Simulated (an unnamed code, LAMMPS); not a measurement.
# An extra electron or hole in a frame of liquid 67SiO2-18Na2O-15SrO (mol %) from 3600 K (111 atoms)

Aim: add and remove one electron in a frame of liquid 67SiO2-18Na2O-15SrO (mol %) from 3600 K (111 atoms), with atoms held and relaxed, and read trapping energy and localisation.

Calculated with the unnamed code; Kohn-Sham DFT, PBE, PAW (set soft_2), plane waves.

### 1. Set-up

The cell holds 111 atoms: 26 Si, 14 Na, 6 Sr and 65 O. Cell: a = 12.424 Å, b = 12.424 Å, c = 12.424 Å, α = 90.0°, β = 90.0°, γ = 90.0°. 111 atoms (26 Si, 14 Na, 6 Sr, 65 O) placed at random at 2.73 g/cm³, melted at 4000 K for 10 ps at fixed volume with the Morse and Coulomb pair potential with partial charges (Pedone, Malavasi, Menziani, Cormack and Segre, J. Phys. Chem. B 110, 11780 (2006)). Snapshot at the end of a hold of 10 ps at 3600 K and zero pressure.

What the set-up can't give: The network of bonds at the start is that of the classical potential that made the cell, and needn't be the one that DFT or experiment would give. The Brillouin zone is sampled at Γ only, in a cell whose shortest periodic width is 12 Å. The liquid is relaxed first, so the results are those of a frozen frame at zero temperature.

### 2. Single point at the start

The forces at the start show how far the geometry lies from a minimum of this functional.

input.yaml reads:

```yaml
crystal:
  lattice:
    - [12.4239, 0.0, 0.0]
    - [0.0, 12.4239, 0.0]
    - [0.0, 0.0, 12.4239]
  atoms:
    - { symbol: Si, position: [0.08077, 0.67452, 0.25169] }
    - { symbol: Si, position: [0.28253, 0.74073, 0.12961] }
    - { symbol: Si, position: [0.82303, 0.65522, 0.26768] }
    - { symbol: Si, position: [0.05335, 0.4209, 0.26635] }
    - { symbol: Si, position: [0.82927, 0.86248, 0.2244] }
    - { symbol: Si, position: [0.85589, 0.32516, 0.88984] }
    - { symbol: Si, position: [0.93739, 0.72764, 0.65835] }
    - { symbol: Si, position: [0.16302, 0.24344, 0.18785] }
    - { symbol: Si, position: [0.65687, 0.27331, 0.12813] }
    - { symbol: Si, position: [0.45064, 0.48253, 0.80198] }
    - { symbol: Si, position: [0.83631, 0.46256, 0.12304] }
    - { symbol: Si, position: [0.60351, 0.62685, 0.91261] }
    - { symbol: Si, position: [0.2628, 0.57961, 0.43102] }
    - { symbol: Si, position: [0.07051, 0.92531, 0.73015] }
    - { symbol: Si, position: [0.24884, 0.09549, 0.6307] }
    - { symbol: Si, position: [0.16673, 0.17101, 0.40298] }
    - { symbol: Si, position: [0.63607, 0.84551, 0.86711] }
    - { symbol: Si, position: [0.40069, 0.21288, 0.23052] }
    - { symbol: Si, position: [0.0195, 0.5265, 0.48062] }
    - { symbol: Si, position: [0.00551, 0.94196, 0.39941] }
    - { symbol: Si, position: [0.94458, 0.30494, 0.50662] }
    - { symbol: Si, position: [0.7599, 0.88882, 0.60897] }
    - { symbol: Si, position: [0.92715, 0.09057, 0.61258] }
    - { symbol: Si, position: [0.51012, 0.26273, 0.94674] }
    - { symbol: Si, position: [0.37048, 0.37842, 0.4261] }
    - { symbol: Si, position: [0.77541, 0.56721, 0.73268] }
    - { symbol: Na, position: [0.53562, 0.95234, 0.11458] }
    - { symbol: Na, position: [0.57768, 0.21639, 0.54333] }
    - { symbol: Na, position: [0.76459, 0.13018, 0.43105] }
    - { symbol: Na, position: [0.58829, 0.78261, 0.09435] }
    - { symbol: Na, position: [0.27033, 0.76981, 0.75292] }
    - { symbol: Na, position: [0.50408, 0.23675, 0.70276] }
    - { symbol: Na, position: [0.19691, 0.42764, 0.9098] }
    - { symbol: Na, position: [0.42397, 0.8668, 0.63042] }
    - { symbol: Na, position: [0.88009, 0.20498, 0.20809] }
    - { symbol: Na, position: [0.66382, 0.03984, 0.78968] }
    - { symbol: Na, position: [0.68421, 0.399, 0.54891] }
    - { symbol: Na, position: [0.71286, 0.02514, 0.04208] }
    - { symbol: Na, position: [0.62352, 0.8091, 0.34433] }
    - { symbol: Na, position: [0.75529, 0.43974, 0.36583] }
    - { symbol: Sr, position: [0.10047, 0.41655, 0.71005] }
    - { symbol: Sr, position: [0.29154, 0.9192, 0.45865] }
    - { symbol: Sr, position: [0.90346, 0.6675, 0.99599] }
    - { symbol: Sr, position: [0.07977, 0.96909, 0.09096] }
    - { symbol: Sr, position: [0.4259, 0.04093, 0.97493] }
    - { symbol: Sr, position: [0.50126, 0.49287, 0.17822] }
    - { symbol: O, position: [0.20925, 0.10511, 0.51432] }
    - { symbol: O, position: [0.19091, 0.1816, 0.69738] }
    - { symbol: O, position: [0.58261, 0.32931, 0.02862] }
    - { symbol: O, position: [0.41333, 0.09063, 0.2476] }
    - { symbol: O, position: [0.29835, 0.23852, 0.15578] }
    - { symbol: O, position: [0.3242, 0.47666, 0.78641] }
    - { symbol: O, position: [0.23208, 0.77517, 0.01261] }
    - { symbol: O, position: [0.62252, 0.65435, 0.02801] }
    - { symbol: O, position: [0.36747, 0.04371, 0.64196] }
    - { symbol: O, position: [0.08984, 0.27351, 0.09787] }
    - { symbol: O, position: [0.50699, 0.39382, 0.74656] }
    - { symbol: O, position: [0.96719, 0.35108, 0.83842] }
    - { symbol: O, position: [0.30205, 0.6575, 0.49844] }
    - { symbol: O, position: [0.99452, 0.80756, 0.72374] }
    - { symbol: O, position: [0.82313, 0.0188, 0.63684] }
    - { symbol: O, position: [0.9208, 0.8159, 0.13317] }
    - { symbol: O, position: [0.91331, 0.93158, 0.32213] }
    - { symbol: O, position: [0.12328, 0.33912, 0.26216] }
    - { symbol: O, position: [0.97596, 0.42457, 0.56927] }
    - { symbol: O, position: [0.76926, 0.75722, 0.26222] }
    - { symbol: O, position: [0.56065, 0.19169, 0.15509] }
    - { symbol: O, position: [0.97304, 0.62424, 0.5297] }
    - { symbol: O, position: [0.17874, 0.50705, 0.49086] }
    - { symbol: O, position: [0.16137, 0.14419, 0.26759] }
    - { symbol: O, position: [0.10566, 0.94323, 0.87225] }
    - { symbol: O, position: [0.04829, 0.24912, 0.43666] }
    - { symbol: O, position: [0.66489, 0.3764, 0.19638] }
    - { symbol: O, position: [0.74204, 0.57365, 0.32997] }
    - { symbol: O, position: [0.66051, 0.84888, 0.73307] }
    - { symbol: O, position: [0.85126, 0.39439, 0.01919] }
    - { symbol: O, position: [0.58455, 0.94356, 0.93422] }
    - { symbol: O, position: [0.71095, 0.58573, 0.6199] }
    [... 27 atom lines left out ...]
    - { symbol: O, position: [0.44857, 0.32994, 0.50764] }
    - { symbol: O, position: [0.77732, 0.42779, 0.80954] }
    - { symbol: O, position: [0.99798, 0.45799, 0.38244] }
    - { symbol: O, position: [0.27534, 0.25291, 0.39883] }
    - { symbol: O, position: [0.84266, 0.8077, 0.61511] }
    - { symbol: O, position: [0.06642, 0.5579, 0.1851] }
kpoints:
  mp_grid: { grid: [1, 1, 1] }
hamiltonian:
  xc: pbe
scf:
  occupations: { method: fermi_dirac, width: 0.31 }
output:
  forces: true
```

Launch:

```
$ dft run input.yaml --threads 4 --pin off --max-ram 8192MiB --backend cpu --events-out ev --progress --plain --runs-dir out
```

Numbers of over 12 decimals in the logs are rounded to 6 here.

The program printed:

```text
band count auto-derived: 495 (N_el = 680.0; filled up to band 340; 451 by the electrons, moments and atoms)
[...]
Pseudopotentials: kind: paw
Pseudopotential: Si, paw, valence charge 4, recommended cutoff 420 eV (normal), Si.paw
Pseudopotential: Na, paw, valence charge 9, recommended cutoff 420 eV (normal), Na.paw
Pseudopotential: Sr, paw, valence charge 10, recommended cutoff 420 eV (normal), Sr.paw
Pseudopotential: O, paw, valence charge 6, recommended cutoff 420 eV (normal), O.paw
[... 5 lines on functional and potentials left out ...]
Crystal: 111 atoms, lattice volume = 1917.670 Å³
Basis set: ecut = 420 eV, 37529 PW (Γ), exchange–correlation on 180×180×180 points (8 copies of the dense FFT grid, shifted against one another)
Bands: 495, of which v1, the nominal top of the filled ones, is band 340 counted from 1 (339 counted from 0)
Symmetry: 1 space group operations
Space group: P1 (ITA 1), of the structure as read, at distance tolerance 1.2e-4 Å
k-points: 1
[... 9 lines on functional and potentials left out ...]
Initial density: superposition of atomic densities (neutral atoms: chi_scale 0, normalization atom), corrected by the library's trained network
Initial wavefunctions: pseudopotential atomic-orbital guess
[...]
SCF iter   1: F=—  HF=-95534.803956 eV  |F-HF|=—  |Δ(HF+E_count)|=         —  Δρ=7.17e-3  dr2=2.09e0  ethr=1.77e-3  ⟨swp⟩=11.0  Hψ=2691  notcnv=0
preconditioner: auto → LDOS  [metal: Δε(μ)=0.496 eV  Ē_g=14.346 eV  σ=0.310 eV  W_gap=0.36  n_scr=388 (ndim 8)  ℏωp=19.8 eV  f_vac=0.229  D(μ)=9.04/eV (n_scr^D=26)  β→1.0]
[...]
SCF iter  11: F=—  HF=-95534.650014 eV  |F-HF|=—  |Δ(HF+E_count)|=   6.11e-7  Δρ=4.24e-6  dr2=3.63e-7  ethr=2.18e-10  ⟨swp⟩=2.0  Hψ=764  notcnv=0
SCF iter  12: F=-95534.650014 eV  HF=-95534.650014 eV  |F-HF|=3.78e-10  |Δ(HF+E_count)|=   1.58e-7  Δρ=1.47e-6  dr2=4.42e-8  ethr=1.47e-11  ⟨swp⟩=4.0  Hψ=1415  notcnv=0
SCF 1 converged in 12 iterations: F = -95534.650014 eV  dr2 = 4.42e-8
[...]
SCF converged after 12 iterations
Free energy (F): -95534.650014 eV
Harris-Foulkes:  -95534.650014 eV  (|F-HF|=3.78e-10)
Internal energy: -95531.742620 eV  (E = F + TS)
E sigma→0 (E₀):  -95533.196317 eV
Entropy (-TS):   -2.907394 eV (-26.193 meV/atom)
Fermi energy:    4.078586 eV
--- Per-component energies (eV) ---
[...]
Σ components = -95534.650014   (vs F -95534.650014, Δ=0.00e0)
--- Forces (eV/Å), atoms counted from 1 ---
  atom   1  Si     8.05479318    -2.65339541    -2.48272048
  atom   2  Si    -2.76185563     2.46057242    -2.02257738
  atom   3  Si     5.82069730   -11.72853310     1.95336762
  atom   4  Si   -15.95641631    18.56729292    -1.94010410
[...]
atom 111  O      0.48576859    -3.47159460    -0.87397213
  max |Σ_I F_I| component: 3.75e-5 eV/Å
```

Elapsed: 15 s, on 4 threads of Intel Xeon 6975P-C (Granite Rapids), shared host; peak memory 2.9 GiB.

The r.m.s. force at the start is 3.8 eV/Å.

### 3. Relaxation

The atoms are relaxed in the fixed cell, aiming at the force tolerance of the input.

input.yaml reads:

```yaml
crystal:
  lattice:
    - [12.4239, 0.0, 0.0]
    - [0.0, 12.4239, 0.0]
    - [0.0, 0.0, 12.4239]
  atoms:
    [... the 111 atom lines of step 2 ...]
kpoints:
  mp_grid: { grid: [1, 1, 1] }
hamiltonian:
  xc: pbe
scf:
  occupations: { method: fermi_dirac, width: 0.31 }
output:
  forces: true
relax:
  f_tol: 0.06
  max_steps: 150
```

The program printed:

```text
[...]
Crystal: 111 atoms, lattice volume = 1917.670 Å³
Basis set: ecut = 420 eV, 37529 PW (Γ), exchange–correlation on 180×180×180 points (8 copies of the dense FFT grid, shifted against one another)
Bands: 495, of which v1, the nominal top of the filled ones, is band 340 counted from 1 (339 counted from 0)
Symmetry: 1 space group operations
[...]
k-points: 1
[...]
SCF iter   1: F=—  HF=-95534.803951 eV  |F-HF|=—  |Δ(HF+E_count)|=         —  Δρ=7.17e-3  dr2=2.09e0  ethr=1.77e-3  ⟨swp⟩=11.0  Hψ=2691  notcnv=0
[...]
SCF iter   7: F=—  HF=-95534.649980 eV  |F-HF|=—  |Δ(HF+E_count)|=   2.43e-4  Δρ=5.36e-5  dr2=7.28e-5  ethr=7.91e-8  ⟨swp⟩=2.0  Hψ=769  notcnv=0
SCF iter   8: F=-95534.650003 eV  HF=-95534.650001 eV  |F-HF|=1.53e-6  |Δ(HF+E_count)|=   2.13e-5  Δρ=2.82e-5  dr2=1.99e-5  ethr=1.07e-8  ⟨swp⟩=4.0  Hψ=1191  notcnv=0
SCF 1 converged in 8 iterations: F = -95534.650003 eV  dr2 = 1.99e-5
[...]
relax step   1: F+E_penalty+E_count = -95534.65000298 eV  Δ(F+E_penalty+E_count) = +0.000e0 eV  max|allowed force component| = 1.857e1 eV/Å  Δτ_max = 0.0000 Å  (8 SCF iters, dr2 threshold 9.00e-5 eV, accepted)
[...]
relax step   2: F+E_penalty+E_count = -95560.46253640 eV  Δ(F+E_penalty+E_count) = -2.581e1 eV  max|allowed force component| = 9.188e0 eV/Å  Δτ_max = 0.1996 Å  (8 SCF iters, dr2 threshold 1.00e-4 eV, accepted)
[...]
relax step   3: F+E_penalty+E_count = -95579.26606785 eV  Δ(F+E_penalty+E_count) = -1.880e1 eV  max|allowed force component| = 3.455e0 eV/Å  Δτ_max = 0.1952 Å  (8 SCF iters, dr2 threshold 1.00e-4 eV, accepted)
relax step   4: F+E_penalty+E_count = -95585.98907333 eV  Δ(F+E_penalty+E_count) = -6.723e0 eV  max|allowed force component| = 1.492e0 eV/Å  Δτ_max = 0.1960 Å  (7 SCF iters, dr2 threshold 1.00e-4 eV, accepted)
relax step   5: F+E_penalty+E_count = -95590.94780837 eV  Δ(F+E_penalty+E_count) = -4.959e0 eV  max|allowed force component| = 1.246e0 eV/Å  Δτ_max = 0.1995 Å  (9 SCF iters, dr2 threshold 1.00e-4 eV, accepted)
relax step   6: F+E_penalty+E_count = -95594.50714544 eV  Δ(F+E_penalty+E_count) = -3.559e0 eV  max|allowed force component| = 1.482e0 eV/Å  Δτ_max = 0.1950 Å  (8 SCF iters, dr2 threshold 1.00e-4 eV, accepted)
relax step   7: F+E_penalty+E_count = -95597.46020009 eV  Δ(F+E_penalty+E_count) = -2.953e0 eV  max|allowed force component| = 1.122e0 eV/Å  Δτ_max = 0.1949 Å  (8 SCF iters, dr2 threshold 1.00e-4 eV, accepted)
relax step   8: F+E_penalty+E_count = -95599.79493075 eV  Δ(F+E_penalty+E_count) = -2.335e0 eV  max|allowed force component| = 1.499e0 eV/Å  Δτ_max = 0.1950 Å  (8 SCF iters, dr2 threshold 1.00e-4 eV, accepted)
relax step   9: F+E_penalty+E_count = -95601.48577403 eV  Δ(F+E_penalty+E_count) = -1.691e0 eV  max|allowed force component| = 1.239e0 eV/Å  Δτ_max = 0.1950 Å  (7 SCF iters, dr2 threshold 1.00e-4 eV, accepted)
relax step  10: F+E_penalty+E_count = -95602.67470390 eV  Δ(F+E_penalty+E_count) = -1.189e0 eV  max|allowed force component| = 1.483e0 eV/Å  Δτ_max = 0.1989 Å  (7 SCF iters, dr2 threshold 1.00e-4 eV, accepted)
relax step  11: F+E_penalty+E_count = -95603.85173638 eV  Δ(F+E_penalty+E_count) = -1.177e0 eV  max|allowed force component| = 7.078e-1 eV/Å  Δτ_max = 0.1951 Å  (7 SCF iters, dr2 threshold 1.00e-4 eV, accepted)
relax step  12: F+E_penalty+E_count = -95604.94486357 eV  Δ(F+E_penalty+E_count) = -1.093e0 eV  max|allowed force component| = 8.574e-1 eV/Å  Δτ_max = 0.1950 Å  (7 SCF iters, dr2 threshold 1.00e-4 eV, accepted)
relax step  13: F+E_penalty+E_count = -95605.89374950 eV  Δ(F+E_penalty+E_count) = -9.489e-1 eV  max|allowed force component| = 8.849e-1 eV/Å  Δτ_max = 0.1956 Å  (7 SCF iters, dr2 threshold 1.00e-4 eV, accepted)
relax step  14: F+E_penalty+E_count = -95606.70325812 eV  Δ(F+E_penalty+E_count) = -8.095e-1 eV  max|allowed force component| = 4.361e-1 eV/Å  Δτ_max = 0.1952 Å  (7 SCF iters, dr2 threshold 1.00e-4 eV, accepted)
relax step  15: F+E_penalty+E_count = -95607.36522042 eV  Δ(F+E_penalty+E_count) = -6.620e-1 eV  max|allowed force component| = 3.582e-1 eV/Å  Δτ_max = 0.1906 Å  (7 SCF iters, dr2 threshold 4.62e-5 eV, accepted)
relax step  16: F+E_penalty+E_count = -95607.97805781 eV  Δ(F+E_penalty+E_count) = -6.128e-1 eV  max|allowed force component| = 2.541e-1 eV/Å  Δτ_max = 0.1950 Å  (7 SCF iters, dr2 threshold 3.12e-5 eV, accepted)
relax step  17: F+E_penalty+E_count = -95608.43164966 eV  Δ(F+E_penalty+E_count) = -4.536e-1 eV  max|allowed force component| = 2.297e-1 eV/Å  Δτ_max = 0.1953 Å  (7 SCF iters, dr2 threshold 3.25e-5 eV, accepted)
relax step  18: F+E_penalty+E_count = -95608.79383306 eV  Δ(F+E_penalty+E_count) = -3.622e-1 eV  max|allowed force component| = 2.383e-1 eV/Å  Δτ_max = 0.1957 Å  (7 SCF iters, dr2 threshold 2.65e-5 eV, accepted)
relax step  19: F+E_penalty+E_count = -95609.16634244 eV  Δ(F+E_penalty+E_count) = -3.725e-1 eV  max|allowed force component| = 3.127e-1 eV/Å  Δτ_max = 0.1913 Å  (7 SCF iters, dr2 threshold 4.64e-5 eV, accepted)
relax step  20: F+E_penalty+E_count = -95609.54726774 eV  Δ(F+E_penalty+E_count) = -3.809e-1 eV  max|allowed force component| = 4.375e-1 eV/Å  Δτ_max = 0.1950 Å  (7 SCF iters, dr2 threshold 9.78e-5 eV, accepted)
relax step  21: F+E_penalty+E_count = -95609.89830243 eV  Δ(F+E_penalty+E_count) = -3.510e-1 eV  max|allowed force component| = 3.128e-1 eV/Å  Δτ_max = 0.1985 Å  (7 SCF iters, dr2 threshold 1.00e-4 eV, accepted)
relax step  22: F+E_penalty+E_count = -95610.17656254 eV  Δ(F+E_penalty+E_count) = -2.783e-1 eV  max|allowed force component| = 3.545e-1 eV/Å  Δτ_max = 0.1906 Å  (7 SCF iters, dr2 threshold 5.00e-5 eV, accepted)
relax step  23: F+E_penalty+E_count = -95610.40053450 eV  Δ(F+E_penalty+E_count) = -2.240e-1 eV  max|allowed force component| = 2.782e-1 eV/Å  Δτ_max = 0.1951 Å  (6 SCF iters, dr2 threshold 6.43e-5 eV, accepted)
relax step  24: F+E_penalty+E_count = -95610.70028469 eV  Δ(F+E_penalty+E_count) = -2.998e-1 eV  max|allowed force component| = 3.923e-1 eV/Å  Δτ_max = 0.1940 Å  (7 SCF iters, dr2 threshold 4.77e-5 eV, accepted)
[...]
relax step  29: F+E_penalty+E_count = -95611.67315836 eV  Δ(F+E_penalty+E_count) = -1.104e-1 eV  max|allowed force component| = 3.255e-1 eV/Å  Δτ_max = 0.1966 Å  (7 SCF iters, dr2 threshold 4.73e-5 eV, accepted)
relax step  30: F+E_penalty+E_count = -95611.73355483 eV  Δ(F+E_penalty+E_count) = -6.040e-2 eV  max|allowed force component| = 1.499e-1 eV/Å  Δτ_max = 0.1946 Å  (6 SCF iters, dr2 threshold 1.00e-4 eV, accepted)
relax step  31: F+E_penalty+E_count = -95611.76958364 eV  Δ(F+E_penalty+E_count) = -3.603e-2 eV  max|allowed force component| = 1.565e-1 eV/Å  Δτ_max = 0.1374 Å  (8 SCF iters, dr2 threshold 4.77e-6 eV, accepted)
relax step  32: F+E_penalty+E_count = -95611.80719655 eV  Δ(F+E_penalty+E_count) = -3.761e-2 eV  max|allowed force component| = 1.596e-1 eV/Å  Δτ_max = 0.2000 Å  (7 SCF iters, dr2 threshold 5.19e-6 eV, accepted)
relax step  33: F+E_penalty+E_count = -95611.82270521 eV  Δ(F+E_penalty+E_count) = -1.551e-2 eV  max|allowed force component| = 8.477e-2 eV/Å  Δτ_max = 0.0631 Å  (6 SCF iters, dr2 threshold 2.55e-5 eV, accepted)
relax step  34: F+E_penalty+E_count = -95611.83133593 eV  Δ(F+E_penalty+E_count) = -8.631e-3 eV  max|allowed force component| = 6.768e-2 eV/Å  Δτ_max = 0.0797 Å  (9 SCF iters, accepted)
relax step  35: F+E_penalty+E_count = -95611.84737889 eV  Δ(F+E_penalty+E_count) = -1.604e-2 eV  max|allowed force component| = 6.798e-2 eV/Å  Δτ_max = 0.2000 Å  (9 SCF iters, accepted)
relax step  36: F+E_penalty+E_count = -95611.86783608 eV  Δ(F+E_penalty+E_count) = -2.046e-2 eV  max|allowed force component| = 1.073e-1 eV/Å  Δτ_max = 0.1982 Å  (9 SCF iters, accepted)
relax step  37: F+E_penalty+E_count = -95611.89129012 eV  Δ(F+E_penalty+E_count) = -2.345e-2 eV  max|allowed force component| = 1.422e-1 eV/Å  Δτ_max = 0.1965 Å  (7 SCF iters, dr2 threshold 1.15e-5 eV, accepted)
relax step  38: F+E_penalty+E_count = -95611.91380353 eV  Δ(F+E_penalty+E_count) = -2.251e-2 eV  max|allowed force component| = 1.152e-1 eV/Å  Δτ_max = 0.1970 Å  (7 SCF iters, dr2 threshold 2.02e-5 eV, accepted)
relax step  39: F+E_penalty+E_count = -95611.91634868 eV  Δ(F+E_penalty+E_count) = -2.545e-3 eV  max|allowed force component| = 1.096e-1 eV/Å  Δτ_max = 0.0927 Å  (7 SCF iters, dr2 threshold 8.70e-6 eV, accepted)
relax step  40: F+E_penalty+E_count = -95611.91215884 eV  Δ(F+E_penalty+E_count) = +4.190e-3 eV  max|allowed force component| = 1.310e-1 eV/Å  Δτ_max = 0.0723 Å  (6 SCF iters, dr2 threshold 7.88e-6 eV, rejected (line search))
[...]
relax step  41: F+E_penalty+E_count = -95611.92516132 eV  Δ(F+E_penalty+E_count) = -8.813e-3 eV  max|allowed force component| = 5.517e-2 eV/Å  Δτ_max = 0.0361 Å  (9 SCF iters, accepted)
SCF converged after 9 iterations
Free energy (F): -95611.925161 eV
[...]
Internal energy: -95611.780647 eV  (E = F + TS)
E sigma→0 (E₀):  -95611.852904 eV
Entropy (-TS):   -0.144514 eV (-1.302 meV/atom)
Fermi energy:    4.078034 eV
[...]
Σ components = -95611.925161   (vs F -95611.925161, Δ=0.00e0)
--- Forces (eV/Å), atoms counted from 1 ---
  atom   1  Si     0.00335628     0.01433125     0.00541708
  atom   2  Si    -0.01611540     0.01167335     0.00873674
  atom   3  Si    -0.00550797     0.01043179    -0.00589116
  atom   4  Si    -0.01034006    -0.00031730    -0.00370693
[...]
atom 111  O     -0.00359014    -0.00177456    -0.00708812
  max |Σ_I F_I| component: 3.86e-5 eV/Å
--- Relaxed structure (41 steps of the walk, 40 accepted, 0 SCFs on fresh bases) ---
  F+E_penalty+E_count = -95611.92516132 eV   max|allowed force component| = 5.517e-2 eV/Å
  atoms:
    - { symbol: Si, position: [0.118564, 0.655220, 0.251017] }
    - { symbol: Si, position: [0.310068, 0.803455, 0.165593] }
    - { symbol: Si, position: [0.861611, 0.674017, 0.230265] }
    - { symbol: Si, position: [0.056206, 0.432831, 0.243646] }
[...]
- { symbol: O, position: [0.120333, 0.536401, 0.190832] }
```

Run time: 6.2 min. Hardware: 4 threads; peak memory 2.9 GiB; 24 min of CPU time.

The relaxation converged after 41 steps, 77.3 eV below its start, with a largest force component of 0.055 eV/Å.

(Continued in part 2 of 4.)

[Logs are printed without paths, hosts, clocks, repeated set-up lines and the standing remarks that a program may print on its own settings, such as how far it seeks lower states.]

[Hosts, paths, dates, database ids (printed as entryN), source tags and the programs' standing remarks are cut or masked in the printed files.]
